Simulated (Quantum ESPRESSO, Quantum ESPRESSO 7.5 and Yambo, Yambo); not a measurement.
## TlBr (Pm-3m): Bethe-Salpeter spectra with Yambo

Aim: the absorption spectrum of TlBr (Pm-3m) with electron-hole interaction, and what each part of the kernel does.

Main program and level: Quantum ESPRESSO 7.5 and Yambo 5.3.0; PBE and many-body steps on it, plane waves.

This is a report of a sequence of runs, with most program output left out.

### 1. The starting structure

The structure is cubic, space group Pm-3m (No. 221). The conventional cell has a = 3.980 Å, b = 3.980 Å, c = 3.980 Å, α = 90.00°, β = 90.00°, γ = 90.00°. Tl has 8 Br at 3.45 Å nearest. Nearest to Br lie 8 Tl at 3.45 Å. Farther neighbours and most contacts between anions are not listed.

Coordinates:

```cif
data_structure
_symmetry_space_group_name_H-M 'Pm-3m'
_symmetry_Int_Tables_number 221
_cell_length_a 3.9800
_cell_length_b 3.9800
_cell_length_c 3.9800
_cell_angle_alpha 90.000
_cell_angle_beta 90.000
_cell_angle_gamma 90.000
_cell_volume 63.04
loop_
_atom_site_label
_atom_site_type_symbol
_atom_site_symmetry_multiplicity
_atom_site_Wyckoff_symbol
_atom_site_fract_x
_atom_site_fract_y
_atom_site_fract_z
_atom_site_occupancy
Tl1 Tl 1 a 0.00000 0.00000 0.00000 1
Br1 Br 1 b 0.50000 0.50000 0.50000 1
```

The cell and positions come from the Crystallography Open Database and are kept as given unless a step says otherwise. Spin-orbit coupling is left out unless a step names it.

### 2. Empty states on the mesh, 4×4×4 mesh, 153 bands

This step: Quantum ESPRESSO 7.5; DFT, PBE, plane waves, norm-conserving pseudopotentials.

The sums over transitions need many empty states on a uniform mesh; this step solves for them.

pw.in

```
&control
  calculation = 'nscf'
  prefix = 'x'
  outdir = 'o'
  pseudo_dir = 'pseudo'
/
&system
  ibrav = 0
  nat = 2
  ntyp = 2
  ecutwfc = 54.0
  nbnd = 153
  force_symmorphic = .true.
/
&electrons
  conv_thr = 1e-9
  electron_maxstep = 80
  diago_full_acc = .true.
  diago_thr_init = 5e-6
/
ATOMIC_SPECIES
  Tl 204.38 Tl.upf
  Br 79.904 Br.upf
CELL_PARAMETERS angstrom
  3.9800000000 0.0000000000 0.0000000000
  0.0000000000 3.9800000000 0.0000000000
  0.0000000000 0.0000000000 3.9800000000
ATOMIC_POSITIONS crystal
  Tl 0.0000000000 0.0000000000 0.0000000000
  Br 0.5000000000 0.5000000000 0.5000000000
K_POINTS automatic
  4 4 4 0 0 0
```

Command:

```
$ OMP_NUM_THREADS=1 mpirun -n 4 pw.x -nk 4 -in pw.in > pw.out
```

Wall time 11 s (4 MPI ranks of Arm Neoverse V1, shared host); peak memory 0.34 GiB; 45 s of CPU time.

Numbers from this step:

| Item | Value |
| --- | --- |
| gap | 1.863 eV |
| k of the valence top | 0, 0, -0.5 |
| k of the conduction bottom | 0, 0, -0.5 |
| least direct gap | 1.863 eV |
| k points computed | 10 |
| lowest point of the top converged band, above the valence top | 91.7020 eV |

On this mesh the gap is 1.863 eV.

The density comes from a self-consistent run that is not shown.

### 3. Conversion and set-up

This step: Yambo 5.3.0; conversion and set-up on PBE, plane waves, norm-conserving pseudopotentials.

The states are converted to the many-body program's format and the q mesh is built.

Command:

```
$ (cd o/x.save; p2y > p2y.log; mv SAVE ../..); yambo > setup.log
```

### 4. Screening and self-energy, 4×4×4 mesh, 153 bands, screening to 129.3 eV

G0W0 replaces the xc potential by the self-energy, built once from these orbitals. Only a window of levels is corrected, while the sums run over the empty bands that the input names.

This step: G0W0 on PBE, plane waves, norm-conserving pseudopotentials.

gw1.in

```
HF_and_locXC
gw0
dyson
ppa
em1d
rim_cut
RandQpts= 1000000
RandGvec= 1 RL
EXXRLvcs= 54 Ry
VXCRLvcs= 216 Ry
Chimod= "HARTREE"
% BndsRnXp
 1 | 153 |
%
NGsBlkXp= 9.5 Ry
% LongDrXp
 1 | 1 | 1 |
%
% GbndRnge
 1 | 153 |
%
DysSolver= "n"
ExtendOut
PPAPntXp= 27.21138 eV
% QPkrange
 1 | 10 | 8 | 16 |
%
```

Command:

```
$ OMP_NUM_THREADS=1 mpirun -n 4 yambo -F gw1.in -J gw1 -C gw1 > gw1.log
```

This step gave:

```yaml
g0w0_gap_on_the_mesh: 2.832 eV
starting_gap_on_the_mesh: 1.863 eV
k_of_the_valence_top: 0, 0, -0.5
k_of_the_conduction_bottom: 0, 0, -0.5
least_direct_g0w0_gap_on_the_computed_points: 2.832 eV
```

The gap on the mesh goes from 1.86 eV to 2.83 eV, a correction of +0.97 eV.

The gap opens by 0.969 eV; the next steps shift the empty bands rigidly by 0.969 eV.

### 5. Excitons

Optical absorption needs the electron-hole interaction, solved here in a basis of vertical transitions on the mesh.

This step: Bethe-Salpeter equation on PBE with a scissors shift, plane waves, norm-conserving pseudopotentials.

bse3.in

```
optics
bss
bse
em1s
dipoles
rim_cut
RandQpts= 1000000
RandGvec= 1 RL
Chimod= "HARTREE"
BSKmod= "SEX"
BSEmod= "resonant"
BSSmod= "d"
BSENGexx= 30 Ry
BSENGBlk= 6 Ry
% BSEQptR
 1 | 1 |
%
% BSEBands
 7 | 16 |
%
% BEnRange
 0 | 8 | eV
%
% BDmRange
 0.1 | 0.1 | eV
%
BEnSteps= 161
% BLongDir
 1 | 0 | 0 |
%
% BndsRnXs
 1 | 76 |
%
NGsBlkXs= 6 Ry
% LongDrXs
 1 | 1 | 1 |
%
% KfnQP_E
 0.969 | 1.0 | 1.0 |
%
WRbsWF
```

Command:

```
$ OMP_NUM_THREADS=1 mpirun -n 4 yambo -F bse3.in -J bse3 -C bse3 > bse3.log
```

Numbers from this step:

```yaml
transitions_in_the_window: 1536
direct_gap_of_the_transition_levels: 2.832 eV
lowest_state: 2.505 eV
first_strong_exciton_over_a_fiftieth_of_the_strongest_listed: 2.505 eV
binding_of_the_lowest_state_below_the_direct_gap: 0.3272 eV
coulomb_term_of_one_mesh_cell: 0.3937 eV
```

The binding is 0.83 times the screened Coulomb term of one mesh cell (0.39 eV), so it is not shown settled.

The lowest state lies at 2.505 eV, 0.327 eV under the direct gap.

Lines within 3 meV are set at the lowest of them, and the highest group, which the list may cut short, is left out. Lines of the exciton spectrum (strongest = 100):

```tsv
position (eV)	lines merged	strength, relative
2.505	3	29
3.271	3	39
3.302	3	0.0
4.540	3	100
4.625	1	0.0
4.635	6	0.0
4.646	2	0.0
```

The ε₂ has structure finer than the step of the table below, so its rows give means over 0.25 eV, whole bins alone (the curve runs from 0 to 8 eV). Peaks (eV: height): BSE 2.500: 10.5, 3.250: 13.7, 4.550: 36.7, 5.400: 22.9; no electron-hole interaction 2.850: 7.79, 3.650: 9.32, 5.000: 19.0, 5.850: 23.7, 7.250: 7.75.

Field along x; broadening 0.1 eV; transition window only. Limits: finite bands, cutoff and mesh; exchange with frozen shells missing; no spin-orbit coupling; coarse k mesh; exciton not shown settled in the k mesh. Table of ε₂ by photon energy; means over each step:

```tsv
photon energy (eV)	BSE	no electron-hole interaction
0.25	0.0768	0.0532
0.50	0.0896	0.0603
0.75	0.106	0.0693
1.00	0.130	0.0810
1.25	0.165	0.0968
1.50	0.221	0.120
1.75	0.328	0.155
2.00	0.599	0.219
2.25	1.94	0.365
2.50	7.48	0.917
2.75	2.53	4.86
3.00	2.69	3.05
3.25	10.0	1.30
3.50	3.40	4.61
3.75	1.46	4.95
4.00	1.86	1.18
4.25	5.23	0.928
4.50	25.5	1.43
4.75	13.3	4.81
5.00	6.55	15.9
5.25	13.1	7.94
5.50	14.6	9.13
5.75	4.75	15.4
6.00	2.79	17.6
6.25	4.03	6.04
6.50	3.73	4.85
6.75	3.00	5.06
7.00	3.51	3.63
7.25	2.80	6.24
7.50	3.27	3.94
7.75	2.02	5.27
```

The program warns that the window of bands cuts a degenerate level, which breaks the symmetry of states and spectrum.

### 6. Levels from G0W0

This step: Bethe-Salpeter equation on PBE with G0W0 levels, plane waves, norm-conserving pseudopotentials.

bse4.in

```
optics
bss
bse
em1s
dipoles
rim_cut
RandQpts= 1000000
RandGvec= 1 RL
Chimod= "HARTREE"
BSKmod= "SEX"
BSEmod= "resonant"
BSSmod= "d"
BSENGexx= 30 Ry
BSENGBlk= 6 Ry
% BSEQptR
 1 | 1 |
%
% BSEBands
 8 | 16 |
%
% BEnRange
 0 | 6 | eV
%
% BDmRange
 0.1 | 0.1 | eV
%
BEnSteps= 121
% BLongDir
 1 | 0 | 0 |
%
% BndsRnXs
 1 | 76 |
%
NGsBlkXs= 6 Ry
% LongDrXs
 1 | 1 | 1 |
%
KfnQPdb= "E < ./gw1/ndb.QP"
WRbsWF
```

Command:

```
$ OMP_NUM_THREADS=1 mpirun -n 4 yambo -F bse4.in -J bse4,bse3_W -C bse4 > bse4.log
```

Numbers from this step:

```yaml
transitions_in_the_window: 1152
direct_gap_of_the_transition_levels: 2.832 eV
lowest_state: 2.506 eV
first_strong_exciton_over_a_fiftieth_of_the_strongest_listed: 2.506 eV
binding_of_the_lowest_state_below_the_direct_gap: 0.3264 eV
coulomb_term_of_one_mesh_cell: 0.3937 eV
```

The binding is 0.83 times the screened Coulomb term of one mesh cell (0.39 eV), so it is not shown settled.

The lowest state lies at 2.506 eV, 0.326 eV under the direct gap.

The ε₂ has structure finer than the step of the table below, so its rows give means over 0.25 eV, whole bins alone (the curve runs from 0 to 6 eV). Peaks (eV: height): BSE 2.500: 10.5, 3.200: 12.9, 4.600: 35.5, 5.700: 13.7; no electron-hole interaction 2.850: 7.82, 3.550: 9.48, 5.050: 19.5.

Field along x; broadening 0.1 eV; transition window only. Limits: finite bands, cutoff and mesh; exchange with frozen shells missing; no spin-orbit coupling; coarse k mesh; exciton not shown settled in the k mesh. ε₂ against photon energy; means over each step:

```tsv
photon energy (eV)	BSE	no electron-hole interaction
0.25	0.0721	0.0502
0.50	0.0844	0.0571
0.75	0.101	0.0659
1.00	0.124	0.0773
1.25	0.158	0.0930
1.50	0.214	0.116
1.75	0.321	0.151
2.00	0.593	0.216
2.25	1.93	0.363
2.50	7.52	0.919
2.75	2.74	4.87
3.00	4.69	3.13
3.25	8.54	1.82
3.50	1.85	6.66
3.75	1.10	2.53
4.00	1.41	0.853
4.25	3.32	0.762
4.50	18.9	1.14
4.75	17.9	3.18
5.00	5.05	14.4
5.25	7.85	9.47
5.50	12.3	6.72
5.75	10.9	9.07
```

The program warns that the window of bands cuts a degenerate level, which breaks the symmetry of states and spectrum.

### 7. Triplet (no exchange term)

This step: Bethe-Salpeter equation on PBE with a scissors shift, plane waves, norm-conserving pseudopotentials.

bse5.in, as its differences from bse4.in of step 6:

```diff
@@ -12,3 +12,3 @@
 BSSmod= "d"
-BSENGexx= 30 Ry
+BSENGexx= 1 RL
 BSENGBlk= 6 Ry
@@ -37,3 +37,5 @@
 %
-KfnQPdb= "E < ./gw1/ndb.QP"
+% KfnQP_E
+ 0.969 | 1.0 | 1.0 |
+%
 WRbsWF
```

Command:

```
$ OMP_NUM_THREADS=1 mpirun -n 4 yambo -F bse5.in -J bse5,bse3_W -C bse5 > bse5.log
```

The lowest triplet lies at 2.482 eV; without spin-orbit coupling triplets are dark, so no spectrum is read.

The program warns that the window of bands cuts a degenerate level, which breaks the symmetry of states and spectrum.

### 8. Beyond Tamm-Dancoff

bse6.in, as its differences from bse5.in of step 7:

```diff
@@ -10,5 +10,5 @@
 BSKmod= "SEX"
-BSEmod= "resonant"
+BSEmod= "coupling"
 BSSmod= "d"
-BSENGexx= 1 RL
+BSENGexx= 30 Ry
 BSENGBlk= 6 Ry
```

Command:

```
$ OMP_NUM_THREADS=1 mpirun -n 4 yambo -F bse6.in -J bse6,bse3_W -C bse6 > bse6.log
```

Numbers from this step:

| Property | Result |
| --- | --- |
| transitions in the window | 1152 |
| direct gap of the transition levels | 2.832 eV |
| lowest state | 2.504 eV |
| first strong exciton (over a fiftieth of the strongest listed) | 2.504 eV |
| binding of the lowest state below the direct gap | 0.3282 eV |
| Coulomb term of one mesh cell | 0.3937 eV |

The binding is 0.83 times the screened Coulomb term of one mesh cell (0.39 eV), so it is not shown settled.

The lowest state lies at 2.504 eV, 0.328 eV under the direct gap.

The program warns that the window of bands cuts a degenerate level, which breaks the symmetry of states and spectrum.

### 9. Finite momentum (q 2)

bse7.in, as its differences from bse6.in of step 8:

```diff
@@ -10,3 +10,3 @@
 BSKmod= "SEX"
-BSEmod= "coupling"
+BSEmod= "resonant"
 BSSmod= "d"
@@ -15,3 +15,3 @@
 % BSEQptR
- 1 | 1 |
+ 2 | 2 |
 %
```

Command:

```
$ OMP_NUM_THREADS=1 mpirun -n 4 yambo -F bse7.in -J bse7,bse3_W -C bse7 > bse7.log
```

This step gave:

- transitions in the window: 1152
- lowest state: 3.243 eV
- first strong exciton (over a fiftieth of the strongest listed): 3.415 eV

The lowest state lies at 3.243 eV.

The program warns that the window of bands cuts a degenerate level, which breaks the symmetry of states and spectrum.

### 10. Finite momentum (q 3)

bse8.in, as its differences from bse7.in of step 9:

```diff
@@ -15,3 +15,3 @@
 % BSEQptR
- 2 | 2 |
+ 3 | 3 |
 %
```

Command:

```
$ OMP_NUM_THREADS=1 mpirun -n 4 yambo -F bse8.in -J bse8,bse3_W -C bse8 > bse8.log
```

This step gave:

```
transitions in the window                                      : 1152
lowest state                                                   : 3.200 eV
first strong exciton (over a fiftieth of the strongest listed) : 3.795 eV
```

The lowest state lies at 3.200 eV.

Longitudinal response along q; broadening 0.1 eV; transition window only; momentum transfer q number 3. Limits: finite bands, cutoff and mesh; exchange with frozen shells missing; no spin-orbit coupling; coarse k mesh; exciton not shown settled in the k mesh. Table of ε₂ by photon energy; read off at these points:

```tsv
photon energy (eV)	BSE	no electron-hole interaction
0.00	0.0143	0.0109
0.15	0.0151	0.0115
0.30	0.0159	0.0120
0.50	0.0172	0.0128
0.65	0.0182	0.0134
0.80	0.0193	0.0141
0.95	0.0206	0.0149
1.15	0.0225	0.0160
1.30	0.0241	0.0170
1.45	0.0259	0.0180
1.60	0.0279	0.0191
1.80	0.0310	0.0208
1.95	0.0337	0.0222
2.10	0.0368	0.0238
2.25	0.0405	0.0256
2.45	0.0463	0.0284
2.60	0.0516	0.0308
2.75	0.0581	0.0335
2.90	0.0660	0.0367
3.10	0.0799	0.0418
3.25	0.0941	0.0465
3.40	0.114	0.0521
3.55	0.146	0.0591
3.75	0.269	0.0714
3.90	0.286	0.0850
4.05	0.345	0.110
4.20	0.533	0.133
4.40	1.45	0.171
4.55	4.92	0.241
4.60	5.74	0.279
4.70	3.96	0.403
4.85	3.27	0.975
5.05	5.22	1.91
5.15	6.11	1.68
5.20	5.18	1.81
5.35	3.94	2.07
5.45	5.11	2.26
5.50	4.57	2.63
5.70	4.32	2.64
5.85	3.87	4.36
6.00	2.50	6.17
```

The program warns that the window of bands cuts a degenerate level, which breaks the symmetry of states and spectrum.

### 11. RPA with local fields (no direct term)

bse9.in

```
optics
bss
bse
em1s
dipoles
rim_cut
RandQpts= 1000000
RandGvec= 1 RL
Chimod= "HARTREE"
BSKmod= "HARTREE"
BSEmod= "resonant"
BSSmod= "h"
BSENGexx= 30 Ry
BSENGBlk= 6 Ry
% BSEQptR
 1 | 1 |
%
% BSEBands
 7 | 16 |
%
% BEnRange
 0 | 8 | eV
%
% BDmRange
 0.1 | 0.1 | eV
%
BEnSteps= 161
% BLongDir
 1 | 0 | 0 |
%
% BndsRnXs
 1 | 76 |
%
NGsBlkXs= 6 Ry
% LongDrXs
 1 | 1 | 1 |
%
% KfnQP_E
 0.969 | 1.0 | 1.0 |
%
BSHayTrs= -0.02
```

Command:

```
$ OMP_NUM_THREADS=1 mpirun -n 4 yambo -F bse9.in -J bse9,bse3_W -C bse9 > bse9.log
```

Numbers from this step:

```yaml
transitions_in_the_window: 1536
direct_gap_of_the_transition_levels: 2.832 eV
```

The ε₂ has structure finer than the step of the table below, so its rows give means over 0.2 eV, whole bins alone (the curve runs from 0 to 8 eV). Peaks (eV: height): BSE 2.85: 7.56, 3.65: 9.25, 5.00: 15.4, 5.55: 9.07, 6.05: 18.9, 7.30: 6.57, 7.85: 5.56; no electron-hole interaction 2.85: 7.79, 3.65: 9.32, 5.00: 19.0, 5.85: 23.7, 7.25: 7.75.

Field along x; broadening 0.1 eV; transition window only. Limits: finite bands, cutoff and mesh; exchange with frozen shells missing; no spin-orbit coupling; coarse k mesh. ε₂ against photon energy; means over each step:

```tsv
photon energy (eV)	BSE	no electron-hole interaction
0.2	0.0472	0.0519
0.4	0.0520	0.0573
0.6	0.0577	0.0636
0.8	0.0647	0.0713
1.0	0.0733	0.0809
1.2	0.0844	0.0931
1.4	0.0990	0.109
1.6	0.119	0.131
1.8	0.149	0.164
2.0	0.198	0.218
2.2	0.288	0.319
2.4	0.507	0.567
2.6	1.37	1.59
2.8	5.55	6.06
3.0	2.92	2.81
3.2	1.18	1.23
3.4	1.93	2.12
3.6	6.96	7.33
3.8	3.38	3.28
4.0	1.08	1.14
4.2	0.784	0.901
4.4	0.899	1.10
4.6	1.49	1.96
4.8	4.39	6.44
5.0	13.4	16.9
5.2	8.87	9.32
5.4	6.05	7.53
5.6	7.61	9.65
5.8	10.8	18.6
6.0	17.5	17.8
6.2	9.71	7.17
6.4	5.48	5.05
6.6	4.42	4.45
6.8	4.46	5.12
7.0	2.85	3.40
7.2	5.03	6.55
7.4	4.38	4.15
7.6	3.88	4.44
7.8	4.52	5.37
```

The program warns that the window of bands cuts a degenerate level, which breaks the symmetry of states and spectrum.

### 12. Window without empty bands

bse10.in

```
optics
bss
bse
em1s
dipoles
rim_cut
RandQpts= 1000000
RandGvec= 1 RL
Chimod= "HARTREE"
BSKmod= "SEX"
BSEmod= "resonant"
BSSmod= "d"
BSENGexx= 30 Ry
BSENGBlk= 6 Ry
% BSEQptR
 1 | 1 |
%
% BSEBands
 9 | 10 |
%
% BEnRange
 0 | 6 | eV
%
% BDmRange
 0.1 | 0.1 | eV
%
BEnSteps= 121
% BLongDir
 1 | 0 | 0 |
%
% BndsRnXs
 1 | 76 |
%
NGsBlkXs= 6 Ry
% LongDrXs
 1 | 1 | 1 |
%
% KfnQP_E
 0.969 | 1.0 | 1.0 |
%
WRbsWF
```

Command:

```
$ OMP_NUM_THREADS=1 mpirun -n 4 yambo -F bse10.in -J bse10,bse3_W -C bse10 > bse10.log
```

The run stopped with an error.

The program's words: [ERROR] STOP signal received while in[08.01.01] Transition pre-analysis @q1 [ERROR] The whole BSE has zero dimension !

The fault put into this input: window without empty bands.

### 13. The runs together

```tsv
run	mesh	transitions	broadening (eV)	direct gap (eV)	lowest state (eV)	binding (eV)	mesh cell's term (eV)	tallest peak (eV)	height
excitons	4×4×4	1536	0.1	2.832	2.505	0.327	0.394	4.55	36.7
levels from G0W0	4×4×4	1152	0.1	2.832	2.506	0.326	0.394	4.60	35.5
triplet (no exchange term)	4×4×4	1152	0.1	2.832	2.482	0.350	0.394	-	-
beyond Tamm-Dancoff	4×4×4	1152	0.1	2.832	2.504	0.328	0.394	4.55	34.3
finite momentum (q 2)	4×4×4	1152	0.1	-	3.243	-	-	5.10	16.1
finite momentum (q 3)	4×4×4	1152	0.1	-	3.200	-	-	5.15	6.11
RPA with local fields (no direct term)	4×4×4	1536	0.1	2.832	-	-	-	6.05	18.9
```

### 14. Summary of results

```yaml
excitons: lowest state 2.505 eV (not settled in the k mesh)
levels_from_g0w0: lowest state 2.506 eV (not settled in the k mesh)
triplet_no_exchange_term: lowest state 2.482 eV (not settled in the k mesh)
beyond_tamm_dancoff: lowest state 2.504 eV (not settled in the k mesh)
finite_momentum_q_2: lowest state 3.243 eV (not settled in the k mesh)
finite_momentum_q_3: lowest state 3.200 eV (not settled in the k mesh)
rpa_with_local_fields_no_direct_term: tallest peak 6.0 eV
```

On the 4×4×4 mesh the lowest exciton lies at 2.505 eV, 0.327 eV below the direct gap; one cell of the mesh carries a screened Coulomb term of 0.39 eV, so this binding is not shown settled. Levels from G0W0, against «excitons (4×4×4)»: the lowest state stays within 0.01 eV (keys changed: BSEBands, KfnQP_E, BEnRange, BEnSteps and the band window). Triplet (no exchange term), against «excitons (4×4×4)»: the lowest state moves by −0.023 eV (keys changed: BSEBands, BSENGexx, BEnRange, BEnSteps and the band window). Triplets are dark. Beyond Tamm-Dancoff, against «excitons (4×4×4)»: the lowest state stays within 0.01 eV (keys changed: BSEBands, BSEmod, BEnRange, BEnSteps and the band window). Finite momentum (q 2), against «excitons (4×4×4)»: the lowest state moves by +0.738 eV (keys changed: BSEBands, BSEQptR, BEnRange, BEnSteps and the band window). Finite momentum (q 3), against «excitons (4×4×4)»: the lowest state moves by +0.695 eV (keys changed: BSEBands, BSEQptR, BEnRange, BEnSteps and the band window). RPA with local fields (no direct term), against «excitons (4×4×4)»: the tallest peak goes from 4.55 eV to 6.05 eV (keys changed: BSKmod, BSSmod and BSHayTrs). A rigid shift treats all transitions alike. In the G0W0 table the openings from the upper filled bands to the empty bands at the same k run from +0.88 to +1.61 eV (median +1.20), where the shift is +0.97 eV, so peaks stand off by such differences. Lines within a few meV of each other can be one level split by numerical noise, or distinct levels. Screening is static and electronic alone, and only transitions inside the band window count. The 4×4×4 mesh is coarse for this cell, which bears on the long-range parts of exchange and screening. Where an edge is built on 6p states of lead, bismuth or thallium, scalar-relativistic gaps usually stand too wide, by a few tenths to over one eV. The norm-conserving file of at least one element keeps a d shell over frozen s and p shells of the same row. Exchange with those shells is missing from the self-energy, an error of 0.3 to 0.9 eV in cases checked, whose sign depends on which edge lies on those atoms. The many-body steps are scalar-relativistic: spin-orbit coupling is not in them.

[Paths, hosts, dates, memory and timing lines, banners, echoed tables and standing remarks are left out of the program output.]

[Logs are printed without paths, hosts, clocks, repeated set-up lines and the standing remarks that a program may print on its own settings, such as how far it seeks lower states.]

[Runs of the session that timed out or met a known fault of the program may be left out.]

[Hosts, paths, dates, database ids (printed as entryN), source tags and the programs' standing remarks are cut or masked in the printed files.]
